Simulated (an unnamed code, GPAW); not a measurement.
# Optical response of a layer of TlSe (model structure)

Wanted: the polarisability per area and the absorbance of a TlSe (model structure) sheet. The cell was made here by substitution or stacking, whether or not such a phase is known. The cell is first relaxed with the unnamed code.

Program: GPAW 26.7.0. Level of theory: DFT, revPBE, plane-wave PAW (GPAW data sets), scalar-relativistic, RPA, optical limit. Results are calculated unless marked as measured.

## Step 1: The structure

The cell holds 4 atoms: 2 Tl and 2 Se. Cell: a = 4.041 Å, b = 4.041 Å, c = 34.626 Å, α = 90.0°, β = 90.0°, γ = 60.0°. All In replaced by Tl in a single layer of InSe. Vacuum lies along c. The height across the vacuum is the one that the program set for its solve, not the one typed.

As a file:

```cif
data_structure
_symmetry_space_group_name_H-M 'P 1'
_symmetry_Int_Tables_number 1
_cell_length_a 4.0412
_cell_length_b 4.0412
_cell_length_c 34.6258
_cell_angle_alpha 90.000
_cell_angle_beta 90.000
_cell_angle_gamma 60.000
_cell_volume 489.73
loop_
_atom_site_label
_atom_site_type_symbol
_atom_site_fract_x
_atom_site_fract_y
_atom_site_fract_z
_atom_site_occupancy
Tl1 Tl 0.66667 0.66667 0.26731 1
Tl2 Tl 0.66667 0.66667 0.34961 1
Se3 Se 0.00000 0.00000 0.38657 1
Se4 Se 0.00000 0.00000 0.23024 1
```

## Step 2: Relaxation

Spectra hang on bond lengths, so the cell is first brought to its minimum.

This step: DFT, revPBE, plane-wave PAW, default files, scalar-relativistic, relaxation (unnamed code).

input.yaml

```yaml
crystal:
  lattice:
    - [4.0412213765, -2.9e-09, 0.0]
    - [2.0206106908, 3.4998003729, 0.0]
    - [0.0, 0.0, 21.357712]
  atoms:
    - { symbol: Tl, position: [0.6666666667, 0.6666666667, 0.43336588] }
    - { symbol: Tl, position: [0.6666666667, 0.6666666667, 0.56679382] }
    - { symbol: Se, position: [0.0, 0.0, 0.62672062] }
    - { symbol: Se, position: [0.0, 0.0, 0.37327938] }
  periodic: [true, true, false]
kpoints:
  mp_grid: { grid: [6, 6, 1] }
scf:
  occupations: { method: fermi_dirac, width: 0.05 }
hamiltonian:
  xc: revpbe
output:
  forces: true
  stress: true
relax:
  f_tol: 0.02
  max_steps: 50
  cell: {}
```

The run is started by

```
$ dft run input.yaml --threads 1 --pin off --max-ram 4096MiB --backend cpu --events-out ev --progress --plain --runs-dir out
```

Numbers of over 12 decimals in the logs are rounded to 6 here.

The log of the run:

```text
Warning: crystal.periodic: the lattice vector that does not repeat stood 0.000° off the slab's normal, 21.358 Å along it as the deck builds it. The run solves the slab on a vector along the normal, 34.626 Å long, with every atom where it was (on the deck's vector they left 15.94 Å outside them, and the widest stretch free of ions among them is 2.85 Å). A fractional position that the run reports is one of the run's ce [...]
crystal.periodic: the lattice vector that does not repeat stood 0.000° off the slab's normal, 21.358 Å along it as the deck builds it. The run solves the slab on a vector along the normal, 34.626 Å long, with every atom where it was (on the deck's vector they left 15.94 Å outside them, and the widest stretch free of ions among them is 2.85 Å). A fractional position that the run reports is one of the run's cell, which [...]
Engine: dft, aarch64-unknown-linux-gnu
Pseudopotentials: kind: paw
Pseudopotential: Tl, paw, valence charge 13, recommended cutoff 420 eV (normal), Tl.paw
Pseudopotential: Se, paw, valence charge 16, recommended cutoff 420 eV (normal), Se.paw
Functional definition: revPBE
  parameter kappa = 1.245
  parameter beta = 0.066725
  exchange = pbe_x(kappa = kappa, mu = beta*pi^2/3)
  correlation = pbe_c(beta = beta)
Crystal: 4 atoms, lattice volume = 489.730 Å³
Basis set: ecut = 420 eV, 9583 PW (Γ), exchange–correlation on 60×60×480 points (8 copies of the dense FFT grid, shifted against one another)
Bands: 35, of which v1, the nominal top of the filled ones, is band 29 counted from 1 (28 counted from 0)
Symmetry: 6 space group operations
Space group: P3m1 (ITA 156), of the structure as read, at distance tolerance 7.9e-5 Å
k-points: 7 of 36 (time reversal used)
Non-local potential: Tl, projectors of the file, l = 0: 2, l = 1: 2, l = 2: 2, l = 3: 1
Non-local potential: Se, projectors of the file, l = 0: 2, l = 1: 2, l = 2: 3, l = 3: 1
PAW form: soft (Blöchl's): semilocal exchange-correlation on the pseudo side does not see the compensation charge
PAW frozen core: Tl, regenerated for the run's functional, and the local potential with it (the file was generated under x = pbe(κ = 0.804, μ = 0.219515), c = pbe(β = 0.066725))
PAW frozen core: Se, regenerated for the run's functional, and the local potential with it (the file was generated under x = pbe(κ = 0.804, μ = 0.219515), c = pbe(β = 0.066725))
PAW one-centre angular grid: Tl, 590 points (default); XC on 64 Gauss nodes
PAW one-centre angular grid: Se, 590 points (default); XC on 64 Gauss nodes
Initial density: superposition of atomic densities (neutral atoms: chi_scale 0, normalization atom), corrected by the library's trained network
Initial wavefunctions: pseudopotential atomic-orbital guess
Functional: x = revpbe(κ = 1.245, μ = 0.219515), c = pbe(β = 0.066725)
SCF iter   1: F=—  HF=-33856.928137 eV  |F-HF|=—  |Δ(HF+E_count)|=         —  Δρ=1.61e-3  dr2=2.60e-2  ethr=1.77e-3  ⟨swp⟩=11.0  Hψ=1400  notcnv=0
preconditioner: auto → Resta (q_TF=auto, 1.912 Å⁻¹)  ε∞=1.7  [insulator: Δε(μ)=0.949 eV  Ē_g=12.402 eV  σ=0.050 eV  W_gap=1.00  n_scr=62 (ndim 8)  ℏωp=10.3 eV  f_vac=0.740  D(μ)=0.00/eV (n_scr^D=0)  ε∞_Penn≈1.7  vacuum switching on, ρ_ref=1.1e-2 e/Å³]
SCF iter   2: F=—  HF=-33856.925770 eV  |F-HF|=—  |Δ(HF+E_count)|=   2.37e-3  Δρ=8.38e-4  dr2=1.11e-2  ethr=4.48e-5  ⟨swp⟩=3.0  Hψ=586  notcnv=0  defer=7
SCF iter   3: F=—  HF=-33856.924597 eV  |F-HF|=—  |Δ(HF+E_count)|=   1.17e-3  Δρ=4.36e-4  dr2=1.78e-3  ethr=1.91e-5  ⟨swp⟩=3.9  Hψ=447  notcnv=0  defer=7
SCF iter   4: F=—  HF=-33856.925364 eV  |F-HF|=—  |Δ(HF+E_count)|=   7.67e-4  Δρ=3.03e-4  dr2=7.02e-3  ethr=3.07e-6  ⟨swp⟩=2.3  Hψ=424  notcnv=0  defer=7  recentre
SCF iter   5: F=—  HF=-33856.924949 eV  |F-HF|=—  |Δ(HF+E_count)|=   4.15e-4  Δρ=1.28e-4  dr2=3.86e-4  ethr=3.07e-6  ⟨swp⟩=2.4  Hψ=270  notcnv=0  defer=7
SCF iter   6: F=—  HF=-33856.925066 eV  |F-HF|=—  |Δ(HF+E_count)|=   1.17e-4  Δρ=4.78e-5  dr2=1.47e-5  ethr=6.66e-7  ⟨swp⟩=2.6  Hψ=363  notcnv=0  defer=7
SCF iter   7: F=—  HF=-33856.925134 eV  |F-HF|=—  |Δ(HF+E_count)|=   6.77e-5  Δρ=1.41e-5  dr2=1.21e-6  ethr=2.54e-8  ⟨swp⟩=2.9  Hψ=423  notcnv=0  defer=6
SCF iter   8: F=—  HF=-33856.925137 eV  |F-HF|=—  |Δ(HF+E_count)|=   2.84e-6  Δρ=5.41e-6  dr2=1.95e-7  ethr=2.09e-9  ⟨swp⟩=3.3  Hψ=506  notcnv=0  defer=6
SCF iter   9: F=-33856.925137 eV  HF=-33856.925137 eV  |F-HF|=4.53e-8  |Δ(HF+E_count)|=   2.11e-7  Δρ=1.88e-6  dr2=1.88e-8  ethr=1.72e-10  ⟨swp⟩=6.1  Hψ=1024  notcnv=0
SCF 1 converged in 9 iterations: F = -33856.925137 eV  dr2 = 1.88e-8
  greatest PAW one-centre occupation: 1.000 electrons in one spin orbital (limit 2), on the Se atom at site 2 (counted from 0), in its partial waves of l = 2
relax step   1: F+E_penalty+E_count = -33856.92513710 eV  Δ(F+E_penalty+E_count) = +0.000e0 eV  max|allowed force component| = 8.852e-1 eV/Å  Δτ_max = 0.0000 Å  P = +5.852 N/m  Ω = 489.730 Å³  fix = [c, alpha, beta]  reactions: c +0.000 N/m  (9 SCF iters, dr2 threshold 1.00e-7 eV, accepted)
Crystal: 4 atoms, lattice volume = 511.671 Å³
Basis set: ecut = 420 eV, 9883 PW (Γ), exchange–correlation on 60×60×480 points (8 copies of the dense FFT grid, shifted against one another)
Initial density: handed on by an earlier stage of this run
Initial wavefunctions: those handed on with the density
iter 1 solved again at ethr=1.91e-4 eV; its pass at ethr=3.10e-3 eV (dr2=1.11e-1 eV) is discarded
SCF iter   1: F=—  HF=-33857.122062 eV  |F-HF|=—  |Δ(HF+E_count)|=         —  Δρ=2.91e-3  dr2=1.10e-1  ethr=1.91e-4  ⟨swp⟩=2.4  Hψ=1531  notcnv=0
preconditioner: auto → Resta (q_TF=auto, 1.898 Å⁻¹)  ε∞=1.7  [insulator: Δε(μ)=1.011 eV  Ē_g=11.895 eV  σ=0.050 eV  W_gap=1.00  n_scr=62 (ndim 8)  ℏωp=10.1 eV  f_vac=0.731  D(μ)=0.00/eV (n_scr^D=0)  ε∞_Penn≈1.7  vacuum switching on, ρ_ref=1.0e-2 e/Å³]
SCF iter   2: F=—  HF=-33857.111660 eV  |F-HF|=—  |Δ(HF+E_count)|=   1.04e-2  Δρ=1.88e-3  dr2=5.38e-2  ethr=1.89e-4  ⟨swp⟩=3.7  Hψ=518  notcnv=0  defer=1
SCF iter   3: F=—  HF=-33857.107107 eV  |F-HF|=—  |Δ(HF+E_count)|=   4.55e-3  Δρ=1.17e-3  dr2=5.07e-2  ethr=9.28e-5  ⟨swp⟩=4.6  Hψ=449  notcnv=0  defer=3
SCF iter   4: F=—  HF=-33857.111166 eV  |F-HF|=—  |Δ(HF+E_count)|=   4.06e-3  Δρ=1.21e-3  dr2=1.14e-1  ethr=8.75e-5  ⟨swp⟩=4.0  Hψ=400  notcnv=0  defer=7
SCF iter   5: F=—  HF=-33857.105859 eV  |F-HF|=—  |Δ(HF+E_count)|=   5.31e-3  Δρ=5.64e-4  dr2=2.04e-2  ethr=8.75e-5  ⟨swp⟩=3.1  Hψ=296  notcnv=0  defer=7
SCF iter   6: F=—  HF=-33857.104910 eV  |F-HF|=—  |Δ(HF+E_count)|=   9.48e-4  Δρ=1.54e-4  dr2=9.97e-4  ethr=3.51e-5  ⟨swp⟩=1.9  Hψ=295  notcnv=0  defer=7
[...]
iter 1 solved again at ethr=5.50e-5 eV; its pass at ethr=3.10e-3 eV (dr2=3.19e-2 eV) is discarded
SCF iter   1: F=—  HF=-33857.219347 eV  |F-HF|=—  |Δ(HF+E_count)|=         —  Δρ=2.22e-3  dr2=3.25e-2  ethr=5.50e-5  ⟨swp⟩=2.3  Hψ=1658  notcnv=0
preconditioner: auto → Resta (q_TF=auto, 1.884 Å⁻¹)  ε∞=1.7  [insulator: Δε(μ)=0.646 eV  Ē_g=11.906 eV  σ=0.050 eV  W_gap=1.00  n_scr=74 (ndim 8)  ℏωp=9.9 eV  f_vac=0.735  D(μ)=0.01/eV (n_scr^D=0)  ε∞_Penn≈1.7  vacuum switching on, ρ_ref=1.0e-2 e/Å³]
SCF iter   2: F=—  HF=-33857.212119 eV  |F-HF|=—  |Δ(HF+E_count)|=   7.23e-3  Δρ=1.18e-3  dr2=1.17e-2  ethr=5.50e-5  ⟨swp⟩=2.4  Hψ=337  notcnv=0
SCF iter   3: F=—  HF=-33857.211698 eV  |F-HF|=—  |Δ(HF+E_count)|=   4.21e-4  Δρ=6.66e-4  dr2=2.35e-2  ethr=2.02e-5  ⟨swp⟩=4.9  Hψ=474  notcnv=0
SCF iter   4: F=—  HF=-33857.216083 eV  |F-HF|=—  |Δ(HF+E_count)|=   4.39e-3  Δρ=1.10e-3  dr2=1.25e-1  ethr=2.02e-5  ⟨swp⟩=3.9  Hψ=345  notcnv=0  defer=2  recentre
SCF iter   5: F=—  HF=-33857.210310 eV  |F-HF|=—  |Δ(HF+E_count)|=   5.77e-3  Δρ=1.93e-4  dr2=3.28e-4  ethr=2.02e-5  ⟨swp⟩=3.9  Hψ=361  notcnv=0  defer=3
SCF iter   6: F=—  HF=-33857.210366 eV  |F-HF|=—  |Δ(HF+E_count)|=   5.63e-5  Δρ=5.76e-5  dr2=4.12e-5  ethr=5.66e-7  ⟨swp⟩=3.0  Hψ=497  notcnv=0  defer=3
SCF iter   7: F=—  HF=-33857.210362 eV  |F-HF|=—  |Δ(HF+E_count)|=   4.45e-6  Δρ=3.20e-5  dr2=7.98e-6  ethr=7.10e-8  ⟨swp⟩=2.9  Hψ=468  notcnv=0  defer=3
SCF iter   8: F=—  HF=-33857.210364 eV  |F-HF|=—  |Δ(HF+E_count)|=   2.44e-6  Δρ=1.36e-5  dr2=1.33e-6  ethr=1.38e-8  ⟨swp⟩=2.6  Hψ=447  notcnv=0  defer=3
SCF iter   9: F=-33857.210364 eV  HF=-33857.210364 eV  |F-HF|=5.13e-8  |Δ(HF+E_count)|=   2.99e-7  Δρ=4.05e-6  dr2=1.48e-7  ethr=6.90e-10  ⟨swp⟩=6.3  Hψ=1104  notcnv=0
SCF 3 converged in 9 iterations: F = -33857.210364 eV  dr2 = 1.48e-7
relax step   3: F+E_penalty+E_count = -33857.21036370 eV  Δ(F+E_penalty+E_count) = -1.054e-1 eV  max|allowed force component| = 1.562e-1 eV/Å  Δτ_max = 0.0786 Å  P = +0.798 N/m  Ω = 535.450 Å³  energy of the carried Pulay correction = -2.325e-3 eV  fix = [c, alpha, beta]  reactions: c +0.000 N/m  (9 SCF iters, dr2 threshold 4.00e-7 eV, accepted)
[...]
relax step   4: F+E_penalty+E_count = -33857.23780626 eV  Δ(F+E_penalty+E_count) = -2.744e-2 eV  max|allowed force component| = 3.467e-2 eV/Å  Δτ_max = 0.0906 Å  P = +0.305 N/m  Ω = 551.871 Å³  energy of the carried Pulay correction = -3.110e-3 eV  fix = [c, alpha, beta]  reactions: c +0.000 N/m  (8 SCF iters, dr2 threshold 4.00e-7 eV, accepted)
[...]
relax step   5: F+E_penalty+E_count = -33857.23927065 eV  Δ(F+E_penalty+E_count) = -1.464e-3 eV  max|allowed force component| = 4.747e-4 eV/Å  Δτ_max = 0.0116 Å  P = +0.036 N/m  Ω = 558.204 Å³  energy of the carried Pulay correction = -3.407e-3 eV  fix = [c, alpha, beta]  reactions: c +0.000 N/m  (6 SCF iters, dr2 threshold 9.78e-8 eV, accepted)
Initial wavefunctions: pseudopotential atomic-orbital guess (no wavefunctions were taken with the density)
iter 1 solved again at ethr=7.71e-7 eV; its pass at ethr=3.10e-3 eV (dr2=4.47e-4 eV) is discarded
SCF iter   1: F=—  HF=-33857.198258 eV  |F-HF|=—  |Δ(HF+E_count)|=         —  Δρ=4.29e-4  dr2=1.21e-4  ethr=7.71e-7  ⟨swp⟩=4.9  Hψ=2097  notcnv=0
preconditioner: auto → LDOS  [insulator: Δε(μ)=0.378 eV  Ē_g=11.842 eV  σ=0.050 eV  W_gap=0.94  n_scr=74 (ndim 8)  ℏωp=9.7 eV  f_vac=0.741  D(μ)=0.12/eV (n_scr^D=2)  ε∞_Penn≈1.7  β→1.0]
SCF iter   2: F=—  HF=-33857.242129 eV  |F-HF|=—  |Δ(HF+E_count)|=   4.39e-2  Δρ=5.97e-5  dr2=3.94e-4  ethr=2.09e-7  ⟨swp⟩=3.4  Hψ=489  notcnv=0  recentre
SCF iter   3: F=—  HF=-33857.236891 eV  |F-HF|=—  |Δ(HF+E_count)|=   5.24e-3  Δρ=1.15e-4  dr2=1.30e-5  ethr=2.09e-7  ⟨swp⟩=3.7  Hψ=449  notcnv=0
SCF iter   4: F=—  HF=-33857.240694 eV  |F-HF|=—  |Δ(HF+E_count)|=   3.80e-3  Δρ=5.25e-5  dr2=9.56e-6  ethr=2.24e-8  ⟨swp⟩=3.1  Hψ=456  notcnv=0
SCF iter   5: F=—  HF=-33857.241981 eV  |F-HF|=—  |Δ(HF+E_count)|=   1.29e-3  Δρ=6.86e-6  dr2=8.32e-7  ethr=1.65e-8  ⟨swp⟩=3.0  Hψ=359  notcnv=0
SCF iter   6: F=—  HF=-33857.241837 eV  |F-HF|=—  |Δ(HF+E_count)|=   1.44e-4  Δρ=3.33e-6  dr2=9.28e-7  ethr=1.43e-9  ⟨swp⟩=2.6  Hψ=410  notcnv=0  defer=1
SCF iter   7: F=—  HF=-33857.241839 eV  |F-HF|=—  |Δ(HF+E_count)|=   1.78e-6  Δρ=1.04e-6  dr2=3.69e-8  ethr=1.43e-9  ⟨swp⟩=1.4  Hψ=258  notcnv=0  defer=1
SCF iter   8: F=—  HF=-33857.241839 eV  |F-HF|=—  |Δ(HF+E_count)|=   7.27e-8  Δρ=2.36e-7  dr2=8.01e-10  ethr=6.37e-11  ⟨swp⟩=3.0  Hψ=398  notcnv=0  defer=1
SCF iter   9: F=—  HF=-33857.241839 eV  |F-HF|=—  |Δ(HF+E_count)|=   1.58e-8  Δρ=8.39e-8  dr2=4.93e-11  ethr=1.38e-12  ⟨swp⟩=3.3  Hψ=565  notcnv=0  defer=1
SCF iter  10: F=—  HF=-33857.241839 eV  |F-HF|=—  |Δ(HF+E_count)|=   1.08e-9  Δρ=2.82e-8  dr2=2.16e-11  ethr=1.00e-12  ⟨swp⟩=8.7  Hψ=1346  notcnv=0
SCF iter  11: F=-33857.241839 eV  HF=-33857.241839 eV  |F-HF|=3.05e-9  |Δ(HF+E_count)|=  2.84e-10  Δρ=1.30e-8  dr2=1.29e-12  ethr=1.00e-12  ⟨swp⟩=7.7  Hψ=1200  notcnv=0
SCF 6 converged in 11 iterations: F = -33857.241839 eV  dr2 = 1.29e-12
relax step   6: F+E_penalty+E_count = -33857.24183894 eV  Δ(F+E_penalty+E_count) = -2.568e-3 eV  max|allowed force component| = 1.029e-3 eV/Å  Δτ_max = 0.0000 Å  P = +0.025 N/m  Ω = 558.204 Å³  fix = [c, alpha, beta]  reactions: c +0.000 N/m  stress off target by 2.49e-2 N/m on what of the cell is left free  SCF on the basis re-selected at this cell (its energy is not comparable with the rows above)  (11 SCF iters)
basis re-selected at this cell: Δ(F+E_penalty+E_count) = -2.568e-3 eV, ΔP = -0.011 N/m vs the last step (what re-selecting the basis moved, of the pressure what is left beyond the Pulay correction that the steps carried, after the strain that the cell walked since its last selection, with what the two solves' SCF thresholds leave and, on support functions, any second-order correction that the steps lacked; it is no m [...]
SCF converged after 11 iterations
Free energy (F): -33857.241839 eV
Harris-Foulkes:  -33857.241839 eV  (|F-HF|=3.05e-9)
Internal energy: -33857.240430 eV  (E = F + TS)
E sigma→0 (E₀):  -33857.241135 eV
Entropy (-TS):   -0.001409 eV (-0.352 meV/atom)
Fermi energy:    -5.554514 eV
--- Per-component energies (eV) ---
  E_band       = -1569.155118
  E_kinetic    = 905.130521
  E_local      = -121072.570936  (includes V_loc(G=0)·N_el)
  E_nonlocal   = -558.854310
  E_hartree    = 59873.460601
  E_xc         = -665.943233
  E_vxc        = -473.967237  (∫ρ·V_xc dr)
  E_paw        = -24186.941150  (= ΣΔE_a)
  E_vpaw       = -115.813332  (= ΣTr[D̂ρ^β])
  E_aug_tail   = -0.001090  (compensation charges beyond the density's cutoff)
  E_ewald      = 51848.734265
  E_core_change = -0.255098  (= ΣΔE_core)
  E_smearing   = -0.001409  (= −TS)
  E_closure    = -0.000000  (closes the sum)
  Σ components = -33857.241839   (vs F -33857.241839, Δ=0.00e0)
--- Forces (eV/Å), atoms counted from 1 ---
  atom   1  Tl    -0.00000000     0.00000000    -0.00084105
  atom   2  Tl    -0.00000000     0.00000000     0.00092949
  atom   3  Se     0.00000000     0.00000000    -0.00102924
  atom   4  Se     0.00000000    -0.00000000     0.00094073
  max |Σ_I F_I| component: 6.76e-8 eV/Å
--- 2D stress c σ (N/m, compression-positive) ---
        0.024853       0.000000       0.000000
        0.000000       0.024853      -0.000000
        0.000000      -0.000000       0.000000
  P = ½ c Tr σ = 0.0249 N/m
--- Relaxed structure (5 steps of the walk, 5 accepted, 1 SCFs on fresh bases) ---
  F+E_penalty+E_count = -33857.24183894 eV   max|allowed force component| = 1.029e-3 eV/Å   (the final SCF, on the basis selected at the relaxed cell)
  cell:  # Å, volume = 558.2043 Å³
    - [4.314506, -3.1198572447290326e-9, 0]
    - [2.157253, 3.736471, 0]
    - [0, 0, 34.625850]
  atoms:
    - { symbol: Tl, position: [0.666667, 0.666667, 0.265755] }
    - { symbol: Tl, position: [0.666667, 0.666667, 0.351108] }
    - { symbol: Se, position: [0, 0, 0.387678] }
    - { symbol: Se, position: [0, 0, 0.229185] }
```

Elapsed: 55 s, on 1 thread of Arm Neoverse V2, shared host; peak memory 0.59 GiB.

With the open boundary the program solves in a cell lengthened to 34.6 Å along the normal; volumes below are of that cell.

Relaxation path:

```tsv
step	energy less that of the first step (eV)	largest force component (eV/Å)	volume (Å³)
1	0.0000	0.8852	489.73
2	-0.1798	0.7559	511.67
3	-0.2852	0.1562	535.45
4	-0.3127	0.0347	551.87
5	-0.3141	0.0005	558.20
6*	-0.3167	0.0010	558.20
```

Relaxation steps marked * repeat the geometry before them on a plane-wave basis chosen anew for their cell, so energy and pressure can jump there.

Forces are held to the 6 operations that the run works with; a distortion that breaks them can't arise in this run.

```tsv
cell as run	before	after	change
a (Å)	4.041	4.315	+6.8 %
b (Å)	4.041	4.315	+6.8 %
```

The atoms that moved most (Å, along periodic axes as changes of fractional coordinates times the final cell, across vacuum about the mean position):

```tsv
atom	dx	dy	dz	length
Tl1	0.000	0.000	-0.054	0.054
Tl2	0.000	0.000	0.052	0.052
Se3	0.000	0.000	0.038	0.038
Se4	0.000	0.000	-0.037	0.037
```

The relaxed structure:

```xyz
4
Lattice="4.3145 0.0000 0.0000 2.1573 3.7365 0.0000 0.0000 0.0000 34.6259" Properties=species:S:1:pos:R:3
Tl    4.3145    2.4910    9.2020
Tl    4.3145    2.4910   12.1574
Se    0.0000    0.0000   13.4237
Se    0.0000    0.0000    7.9357
```

The relaxation ends with a largest force component of 0.0010 eV/Å.

(Continued in part 2 of 2.)

[Machine, clock and banner lines and Python warnings are left out of the logs.]

[Logs are printed without paths, hosts, clocks, repeated set-up lines and the standing remarks that a program may print on its own settings, such as how far it seeks lower states.]

[Hosts, paths, dates, database ids (printed as entryN), source tags and the programs' standing remarks are cut or masked in the printed files.]
